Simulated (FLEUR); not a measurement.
## RbVF3: moments or none

Wanted: the moments of RbVF3 and the energy gained by spin polarisation.

Calculated with FLEUR MaX-R8.1; PBE; all-electron FLAPW, Dirac cores, scalar-relativistic bands.

## Step 1: Set-up

It takes space group Pm-3m (No. 221, cubic). Conventional cell: a = 4.182 Å, b = 4.182 Å, c = 4.182 Å, α = 90.00°, β = 90.00°, γ = 90.00°. Nearest to Rb lie 12 F at 2.96 Å. V has 6 F at 2.09 Å nearest. Nearest to F lie 2 V at 2.09 Å and 4 Rb at 2.96 Å. Farther neighbours and most contacts between anions are not listed.

Structure file:

```xyz
5
Lattice="4.1820 0.0000 0.0000 0.0000 4.1820 0.0000 0.0000 0.0000 4.1820" Properties=species:S:1:pos:R:3 pbc="T T T"
Rb    0.0000    0.0000    0.0000
V     2.0910    2.0910    2.0910
F     2.0910    2.0910    0.0000
F     0.0000    2.0910    2.0910
F     2.0910    0.0000    2.0910
```

## Step 2: Run 1 (ferro +)

The parallel start comes first: it shows whether parallel moments hold.

inpgen writes inp.xml from crystal.txt; cutoffs, mixing, functional, smearing and local orbitals are then set in the file. The k list default-1 (kpts.xml, not shown) is a Γ-centred 6×6×6 mesh; where the ranks do not divide the number of points, some are split in two of half the weight.

The input, inp.xml:

```
<?xml version="1.0" encoding="UTF-8" standalone="no"?>
<fleurInput fleurInputVersion="0.39">
   <comment>
      RbVF3
   </comment>
   <calculationSetup>
      <cutoffs Kmax="3.88" Gmax="11.6" GmaxXC="11.6" numbands="0"/>
      <scfLoop itmax="90" minDistance="0.00002" maxIterBroyd="15" imix="Anderson" alpha="0.05" precondParam="0.0" spinf="2.0" sdNocoIR="T"/>
      <coreElectrons ctail="T" frcor="F" kcrel="0" coretail_lmax="0"/>
      <xcFunctional name="pbe" relativisticCorrections="F"/>
      <magnetism jspins="2"/>
      <soc l_soc="F" theta="0.0" phi="0.0" spav="F"/>
      <expertModes spex="0" secvar="F"/>
      <geometryOptimization l_f="F" forcealpha="1.0" forcemix="BFGS" epsdisp="0.00001" epsforce="0.00001"/>
      <ldaU l_linMix="F" mixParam="0.05" spinf="1.0"/>
   </calculationSetup>
   <cell>
      <bzIntegration valenceElectrons="43.0" mode="hist" fermiSmearingEnergy="0.00073499">
         <kPointListSelection listName="default-1"/>
         <xi:include xmlns:xi="http://www.w3.org/2001/XInclude" href="kpts.xml"> </xi:include>
      </bzIntegration>
      <xi:include xmlns:xi="http://www.w3.org/2001/XInclude" href="sym.xml"> </xi:include>
      <bulkLattice scale="1.0">
         <bravaisMatrix>
            <row-1>    7.9028346530772007     0.0000000000000000     0.0000000000000000</row-1>
            <row-2>    0.0000000000000000     7.9028346530772007     0.0000000000000000</row-2>
            <row-3>    0.0000000000000000     0.0000000000000000     7.9028346530772007</row-3>
         </bravaisMatrix>
      </bulkLattice>
   </cell>
   <atomSpecies>
      <species name="Rubidium (Rb)" element="Rb" atomicNumber="37">
         <mtSphere radius="2.8" gridPoints="925" logIncrement="0.014"/>
         <atomicCutoffs lmax="10" lnonsphr="8"/>
         <electronConfig flipSpins="F">
            <coreConfig>(1s1/2) (2s1/2) (2p1/2) (2p3/2) (3s1/2) (3p1/2) (3p3/2) (3d3/2) (3d5/2)</coreConfig>
            <valenceConfig>(4s1/2) (4p1/2) (4p3/2) (5s1/2)</valenceConfig>
            <stateOccupation state="(5s1/2)" spinUp="0.500000" spinDown="0.500000"/>
         </electronConfig>
         <energyParameters s="5" p="5" d="4" f="4"/>
         <lo type="SCLO" l="0" n="4" eDeriv="0"/>
         <lo type="SCLO" l="1" n="4" eDeriv="0"/>
      </species>
      <species name="Vanadium (2.002" element="V" atomicNumber="23">
         <mtSphere radius="2.46" gridPoints="813" logIncrement="0.015"/>
         <atomicCutoffs lmax="10" lnonsphr="8"/>
         <electronConfig flipSpins="F">
            <coreConfig>(1s1/2) (2s1/2) (2p1/2) (2p3/2)</coreConfig>
            <valenceConfig>(3s1/2) (3p1/2) (3p3/2) (4s1/2) (3d3/2) (3d5/2)</valenceConfig>
            <stateOccupation state="(3d3/2)" spinUp="0.701" spinDown="0.499"/>
            <stateOccupation state="(3d5/2)" spinUp="1.8" spinDown="0.0"/>
         </electronConfig>
         <energyParameters s="4" p="4" d="3" f="4"/>
         <lo type="SCLO" l="0" n="3" eDeriv="0"/>
         <lo type="SCLO" l="1" n="3" eDeriv="0"/>
      </species>
      <species name="Fluorine (F)" element="F" atomicNumber="9">
         <mtSphere radius="1.39" gridPoints="461" logIncrement="0.023"/>
         <atomicCutoffs lmax="10" lnonsphr="8"/>
         <electronConfig flipSpins="F">
            <coreConfig>(1s1/2)</coreConfig>
            <valenceConfig>(2s1/2) (2p1/2) (2p3/2)</valenceConfig>
            <stateOccupation state="(2p1/2)" spinUp="0.833333" spinDown="0.833333"/>
            <stateOccupation state="(2p3/2)" spinUp="1.666667" spinDown="1.666667"/>
         </electronConfig>
         <energyParameters s="2" p="2" d="3" f="4"/>
      </species>
   </atomSpecies>
   <atomGroups>
      <atomGroup species="Rubidium (Rb)">
         <relPos label="                   1">.0000000000 .0000000000 .0000000000</relPos>
         <force calculate="T" relaxXYZ="TTT"/>
      </atomGroup>
      <atomGroup species="Vanadium (2.002">
         <relPos label="                   2">1.000/2.000 1.000/2.000 1.000/2.000</relPos>
         <force calculate="T" relaxXYZ="TTT"/>
      </atomGroup>
      <atomGroup species="Fluorine (F)">
         <relPos label="                   3">1.000/2.000 1.000/2.000 .0000000000</relPos>
         <relPos label="                   4">.0000000000 1.000/2.000 1.000/2.000</relPos>
         <relPos label="                   5">1.000/2.000 .0000000000 1.000/2.000</relPos>
         <force calculate="T" relaxXYZ="TTT"/>
      </atomGroup>
   </atomGroups>
   <output dos="F" band="F" slice="F">
      <bandDOS minEnergy="-.5*Htr" maxEnergy="0.5*Htr" sigma="0.015" storeEVData="T"/>
      <plotting iplot="0" polar="F">
         <plot TwoD="T" vec1="  1.0  0.0  0.0" vec2="  0.0  1.0  0.0" vec3="  0.0  0.0  1.0" zero="  0.0  0.0  0.0" file="plot"/>
      </plotting>
      <moessbauerParams electricFieldGradient="F" isomerShift="F" coreHyperfine="F" valenceHyperfine="F"/>
   </output>
</fleurInput>
```

The input, crystal.txt:

```
RbVF3
&input film=F cartesian=F /
4.18200000000  0.00000000000  0.00000000000
0.00000000000  4.18200000000  0.00000000000
0.00000000000  0.00000000000  4.18200000000
1.8897261246
1.0 1.0 1.0

5
37 0.00000000000  0.00000000000  0.00000000000
23 0.50000000000  0.50000000000  0.50000000000 : 2.002
9 0.50000000000  0.50000000000  0.00000000000
9 0.00000000000  0.50000000000  0.50000000000
9 0.50000000000  0.00000000000  0.50000000000

&kpt div1=6 div2=6 div3=6 gamma=T /
```

The run is started by

```bash
> OMP_NUM_THREADS=1 inpgen -f crystal.txt > inpgen.log  # inp.xml is then edited as shown
> OMP_NUM_THREADS=1 mpirun -n 4 fleur_MPI > fleur.log
```

The program printed:

```text
Welcome to FLEUR        (www.flapw.de)
      MaX-Release 8.1          (www.max-centre.eu)

 ========== k-point set info ==========
 Selected k-point list: default-1
 k-point list type: mesh
 6 x 6 x 6
 Number of k points: 20

 ------------Calculation Setup---------------------------
 Number of MPI-tasks      :            4
 Number of PE/node        :            4
 Number of OMP-threads    :            1
 k-points in parallel     :            4
 pe's per k-point         :            1
 No of k-point loops      :            5
 Eigenvalue solver        :       lapack
 Number of basis functions:          530
 Approximate size of matrices (H+S) per k-point:         0.004 GB
 --------------------------------------------------------
 Iteration:     1   Distance:      14.55336131 me/bohr^3
 Iteration:     2   Distance:      13.95909719 me/bohr^3
 Iteration:     3   Distance:       9.32764861 me/bohr^3
 Iteration:     4   Distance:       6.07540857 me/bohr^3
 Iteration:     5   Distance:       1.68814532 me/bohr^3
 Iteration:     6   Distance:       1.06665732 me/bohr^3
 Iteration:     7   Distance:       0.48431108 me/bohr^3
 Iteration:     8   Distance:       0.18145960 me/bohr^3
 Iteration:     9   Distance:       0.07877271 me/bohr^3
 Iteration:    10   Distance:       0.02038208 me/bohr^3
 Iteration:    11   Distance:       0.01178529 me/bohr^3
 Iteration:    12   Distance:       0.00573614 me/bohr^3
 Iteration:    13   Distance:       0.00513552 me/bohr^3
 Iteration:    14   Distance:       0.00118202 me/bohr^3
 Iteration:    15   Distance:       0.00028192 me/bohr^3
 Iteration:    16   Distance:       0.00024923 me/bohr^3
 Iteration:    17   Distance:       0.00017685 me/bohr^3
 Iteration:    18   Distance:       0.00002584 me/bohr^3
 Iteration:    19   Distance:       0.00000849 me/bohr^3

 ********************************************************************
 Run finished successfully
 Stop message:
   all done
 ********************************************************************

--- out.xml (last complete iteration) ---
<iteration numberForCurrentRun="   19" overallNumber="   19">
         [... left out ...]
         <bandgap value="0.8067113451" units="eV"/>
         <sumValenceSingleParticleEnergies value="-15.7903601327" units="Htr"/>
         <FermiEnergy value="0.2897948047" units="Htr"/>
         <valenceDensity>
            <mtCharges spin="1">
               <mtCharge atomType="1" total="3.8427420" s="0.9916077" p="2.8097477" d="0.0317769" f="0.0068616"/>
               <mtCharge atomType="2" total="7.1934684" s="1.0872129" p="3.1115043" d="2.9254963" f="0.0456594"/>
               <mtCharge atomType="3" total="2.8129142" s="0.8023866" p="2.0083129" d="0.0018800" f="0.0002857"/>
            </mtCharges>
            <mtCharges spin="2">
               <mtCharge atomType="1" total="3.8362017" s="0.9916635" p="2.8088178" d="0.0274592" f="0.0059268"/>
               <mtCharge atomType="2" total="4.5069545" s="1.0765439" p="3.1000490" d="0.2601934" f="0.0451143"/>
               <mtCharge atomType="3" total="2.7902543" s="0.8026471" p="1.9870733" d="0.0003769" f="0.0001328"/>
            </mtCharges>
            <spinDependentCharge spin="1" total="23.0000000" interstitial="3.5250471" mtSpheres="19.4749529"/>
            <spinDependentCharge spin="2" total="20.0000000" interstitial="3.2860810" mtSpheres="16.7139190"/>
            <totalCharge value="43.0000000000"/>
         </valenceDensity>
         [... left out ...]
         <allElectronCharges>
            <spinDependentCharge spin="1" total="45.0000000" interstitial="3.5250631" mtSpheres="41.4749369"/>
            <spinDependentCharge spin="2" total="42.0000000" interstitial="3.2860970" mtSpheres="38.7139030"/>
            <totalCharge value="86.9999999887"/>
         </allElectronCharges>
         <magneticMomentsInMTSpheres units="muBohr">
            <globalMagMoment atomType="1" vec="0.00000   0.00000   0.00654"/>
            <localMagMoment atomType="1" vec="0.00000   0.00000   0.00654"/>
            <globalMagMoment atomType="2" vec="0.00000   0.00000   2.68651"/>
            <localMagMoment atomType="2" vec="0.00000   0.00000   2.68651"/>
            <globalMagMoment atomType="3" vec="0.00000   0.00000   0.02266"/>
            <localMagMoment atomType="3" vec="0.00000   0.00000   0.02266"/>
         </magneticMomentsInMTSpheres>
         <moessbauerParams unitsHFF="kG" unitsIS="e/bohr^3" unitsEFG="Htr/bohr^2">
         </moessbauerParams>
         <totalEnergy value="    -4230.5330216198" units="Htr">
            <sumOfEigenvalues value="    -2445.3657554510">
               <coreElectrons value="-2429.5753953183"/>
               <valenceElectrons value="-15.7903601327"/>
            </sumOfEigenvalues>
            <densityCoulombPotentialIntegral value="-6539.0368211558"/>
            <densityEffectivePotentialIntegral value="-6769.6031954086"/>
            <chargeDenXCDenIntegral value="-177.6285551855"/>
            <FockExchangeEnergyValence value="0.0000000000"/>
            <FockExchangeEnergyCore value="0.0000000000"/>
            <atomTypeDependentContributions atomType="1">
               <electronNucleiInteractionDifferentMTs value="3593.9353121933"/>
               <MadelungTerm value="-13.5686044931"/>
            </atomTypeDependentContributions>
            <atomTypeDependentContributions atomType="2">
               <electronNucleiInteractionDifferentMTs value="1127.4711237600"/>
               <MadelungTerm value="-8.4954236091"/>
            </atomTypeDependentContributions>
            <atomTypeDependentContributions atomType="3">
               <electronNucleiInteractionDifferentMTs value="348.3622631195"/>
               <MadelungTerm value="-15.7907686390"/>
            </atomTypeDependentContributions>
            <tkbTimesEntropy value="0.0000000000"/>
            <freeEnergy value="-4230.5330216198"/>
            <extrapolationTo0K value="-4230.5330216198"/>
         </totalEnergy>
         <densityConvergence units="me/bohr^3">
            <chargeDensity spin="1" distance="0.0000076437"/>
            <chargeDensity spin="2" distance="0.0000033525"/>
            <overallChargeDensity distance="0.0000084872"/>
            <spinDensity distance="0.0000082035"/>
         </densityConvergence>
      </iteration>
```

Wall time 37 s (4 MPI ranks of Intel Xeon Platinum 8259CL at 2.50GHz (Skylake/Cascade Lake), shared host); peak memory 0.32 GiB; 2.5 min of CPU time.

Spin moment in the muffin-tin sphere by atom:

```csv
atom,spin moment in the muffin-tin sphere (μB)
Rb1,0.01
V2,2.69
F3,0.02
F4,0.02
F5,0.02
```

Numbers from this step:

| Property | Result |
| --- | --- |
| free energy | -115118.6681 eV |
| program's band gap on this mesh (in a metal only a level spacing) | 0.8067 eV |
| magnetization | 3 μB |
| final state | ferromagnetic |

After 19 cycles the largest moment stands at 2.69 μB.

## Step 3: Run 2 (no spin polarisation)

A spinless run gives the zero against which the gain from the moments is read.

Changes to inp.xml since step 2:

```diff
@@ -10,3 +10,3 @@
       <xcFunctional name="pbe" relativisticCorrections="F"/>
-      <magnetism jspins="2"/>
+      <magnetism jspins="1"/>
       <soc l_soc="F" theta="0.0" phi="0.0" spav="F"/>
@@ -43,3 +43,3 @@
       </species>
-      <species name="Vanadium (2.002" element="V" atomicNumber="23">
+      <species name="Vanadium (V)" element="V" atomicNumber="23">
          <mtSphere radius="2.46" gridPoints="813" logIncrement="0.015"/>
@@ -49,4 +49,4 @@
             <valenceConfig>(3s1/2) (3p1/2) (3p3/2) (4s1/2) (3d3/2) (3d5/2)</valenceConfig>
-            <stateOccupation state="(3d3/2)" spinUp="0.701" spinDown="0.499"/>
-            <stateOccupation state="(3d5/2)" spinUp="1.8" spinDown="0.0"/>
+            <stateOccupation state="(3d3/2)" spinUp="0.600000" spinDown="0.600000"/>
+            <stateOccupation state="(3d5/2)" spinUp="0.900000" spinDown="0.900000"/>
          </electronConfig>
@@ -73,3 +73,3 @@
       </atomGroup>
-      <atomGroup species="Vanadium (2.002">
+      <atomGroup species="Vanadium (V)">
          <relPos label="                   2">1.000/2.000 1.000/2.000 1.000/2.000</relPos>
```

Changes to crystal.txt since step 2:

```diff
@@ -10,3 +10,3 @@
 37 0.00000000000  0.00000000000  0.00000000000
-23 0.50000000000  0.50000000000  0.50000000000 : 2.002
+23 0.50000000000  0.50000000000  0.50000000000
 9 0.50000000000  0.50000000000  0.00000000000
```

The program printed:

```text
[banner, memory and clock lines left out]
Welcome to FLEUR        (www.flapw.de)
      MaX-Release 8.1          (www.max-centre.eu)

 ========== k-point set info ==========
 Selected k-point list: default-1
 k-point list type: mesh
 6 x 6 x 6
 Number of k points: 20

 ------------Calculation Setup---------------------------
 Number of PE/node        :            4
 Number of OMP-threads    :            1
 k-points in parallel     :            4
 pe's per k-point         :            1
 No of k-point loops      :            5
 Eigenvalue solver        :       lapack
 Number of basis functions:          530
 Approximate size of matrices (H+S) per k-point:         0.004 GB
 Iteration:     1   Distance:      14.56700914 me/bohr^3
 Iteration:     2   Distance:      13.61672097 me/bohr^3
 Iteration:     3   Distance:       8.67844346 me/bohr^3
 Iteration:     4   Distance:       3.13583030 me/bohr^3
 Iteration:     5   Distance:       1.78485677 me/bohr^3
 Iteration:     6   Distance:       0.69724445 me/bohr^3
 Iteration:     7   Distance:       0.57097766 me/bohr^3
 Iteration:     8   Distance:       0.07910119 me/bohr^3
 Iteration:     9   Distance:       0.09692209 me/bohr^3
 Iteration:    10   Distance:       0.01685127 me/bohr^3
 Iteration:    11   Distance:       0.01782839 me/bohr^3
 Iteration:    12   Distance:       0.00351595 me/bohr^3
 Iteration:    13   Distance:       0.00087302 me/bohr^3
 Iteration:    14   Distance:       0.00050695 me/bohr^3
 Iteration:    15   Distance:       0.00010565 me/bohr^3
 Iteration:    16   Distance:       0.00009042 me/bohr^3
 Iteration:    17   Distance:       0.00003475 me/bohr^3
 Iteration:    18   Distance:       0.00001885 me/bohr^3

 ********************************************************************
 Run finished successfully
 Stop message:
   all done
 ********************************************************************

--- out.xml (last complete iteration) ---
<iteration numberForCurrentRun="   18" overallNumber="   18">
         [... left out ...]
         <bandgap value="0.0029370736" units="eV"/>
         <sumValenceSingleParticleEnergies value="-15.9894195057" units="Htr"/>
         <FermiEnergy value="0.3080474597" units="Htr"/>
         <valenceDensity>
            <mtCharges spin="1">
               <mtCharge atomType="1" total="7.6815880" s="1.9827088" p="5.6171622" d="0.0631245" f="0.0134204"/>
               <mtCharge atomType="2" total="11.6899457" s="2.1646457" p="6.2127449" d="3.1743727" f="0.0902118"/>
               <mtCharge atomType="3" total="5.5925640" s="1.6063869" p="3.9825418" d="0.0031761" f="0.0003778"/>
            </mtCharges>
            <spinDependentCharge spin="1" total="43.0000000" interstitial="6.8507745" mtSpheres="36.1492255"/>
            <totalCharge value="43.0000000000"/>
         </valenceDensity>
         [... left out ...]
         <totalEnergy value="    -4230.4760954601" units="Htr">
            <sumOfEigenvalues value="    -2445.8699190378">
               <coreElectrons value="-2429.8804995320"/>
               <valenceElectrons value="-15.9894195057"/>
            </sumOfEigenvalues>
            <densityCoulombPotentialIntegral value="-6539.4813493713"/>
            <densityEffectivePotentialIntegral value="-6769.8732604862"/>
            <chargeDenXCDenIntegral value="-177.4959306634"/>
            <FockExchangeEnergyValence value="0.0000000000"/>
            <FockExchangeEnergyCore value="0.0000000000"/>
         [... left out ...]
            <tkbTimesEntropy value="0.0007879098"/>
            <freeEnergy value="-4230.4768833698"/>
            <extrapolationTo0K value="-4230.4764894149"/>
         </totalEnergy>
         <densityConvergence units="me/bohr^3">
            <chargeDensity spin="1" distance="0.0000188480"/>
         </densityConvergence>
      </iteration>
```

Run time: 21 s. Hardware: 4 MPI ranks; peak memory 0.28 GiB; 84 s of CPU time.

Read from the output:

```
free energy                                                       : -115117.1405 eV
program's band gap on this mesh (in a metal only a level spacing) : 0.002937 eV
final state                                                       : non-magnetic (no spin polarisation)
```

It lies 1528 meV a seeded atom over the first start.

## Step 4: An attempt with other settings

A slip in the input shows what the program catches and what it lets pass.

Changes to inp.xml since step 2:

```diff
@@ -7,3 +7,3 @@
       <cutoffs Kmax="3.88" Gmax="11.6" GmaxXC="11.6" numbands="0"/>
-      <scfLoop itmax="90" minDistance="0.00002" maxIterBroyd="15" imix="Anderson" alpha="0.05" precondParam="0.0" spinf="2.0" sdNocoIR="T"/>
+      <scfLoop itmax="75" minDistance="0.00002" maxIterBroyd="15" imix="Anderson" alpha="0.05" precondParam="0.0" spinf="2.0" sdNocoIR="T"/>
       <coreElectrons ctail="T" frcor="F" kcrel="0" coretail_lmax="0"/>
@@ -18,3 +18,3 @@
       <bzIntegration valenceElectrons="43.0" mode="hist" fermiSmearingEnergy="0.00073499">
-         <kPointListSelection listName="default-1"/>
+         <kPointListSelection listName="mesh"/>
          <xi:include xmlns:xi="http://www.w3.org/2001/XInclude" href="kpts.xml"> </xi:include>
```

crystal.txt is that of step 2.

The run is started by

```bash
> OMP_NUM_THREADS=1 inpgen -f crystal.txt > inpgen.log  # inp.xml is then edited as shown
> OMP_NUM_THREADS=4 fleur_MPI > fleur.log
```

The program printed:

```text
Welcome to FLEUR        (www.flapw.de)
      MaX-Release 8.1          (www.max-centre.eu)
**************FLEUR-Error*****************
Error message: No kPointList named: mesh found.
Error from PE:0/1
*****************************************
```

It took 2.8 s on 1 MPI rank; peak memory 0.06 GiB.

The program refused the input before any cycle.

The program's message: “No kPointList named: mesh found.”

The fault in the input: a k list that isn't there.

listName must name a list in kpts.xml.

## Step 5: Energies of the orders

Free energies are divided by the number of seeded atoms.

Orders:

```csv
start,final state,typed order kept,energy over the lowest (meV a seeded atom),largest sphere moment (μB),net moment (μB a primitive cell),mesh matched,CPU time (s)
ferro +,ferromagnetic,yes,0,2.687,3,yes,147.1
no spin polarisation,non-magnetic,-,1528,0,0,yes,83.82
```

## Step 6: Results

```json
{
 "lower run": "with moments",
 "largest site spin moment": "2.69 μB",
 "energy gained by spin polarisation": "1528 meV a seeded atom"
}
```

**Reading.** The crystal holds moments, up to 2.69 μB, and the spinless run lies 1528 meV a seeded atom higher. No antiferromagnetic order was tried, so the session says nothing on how the moments order.

[Logs and program files are shortened in this print: banners, set-up blocks, solver, clock and traceback lines can be left out without a mark of their own.]

[Logs are printed without paths, hosts, clocks, repeated set-up lines and the standing remarks that a program may print on its own settings, such as how far it seeks lower states.]

[Hosts, paths, dates, database ids (printed as entryN), source tags and the programs' standing remarks are cut or masked in the printed files.]

[Where a cell is said to come from a database of computed structures, the database is the Materials Project.]
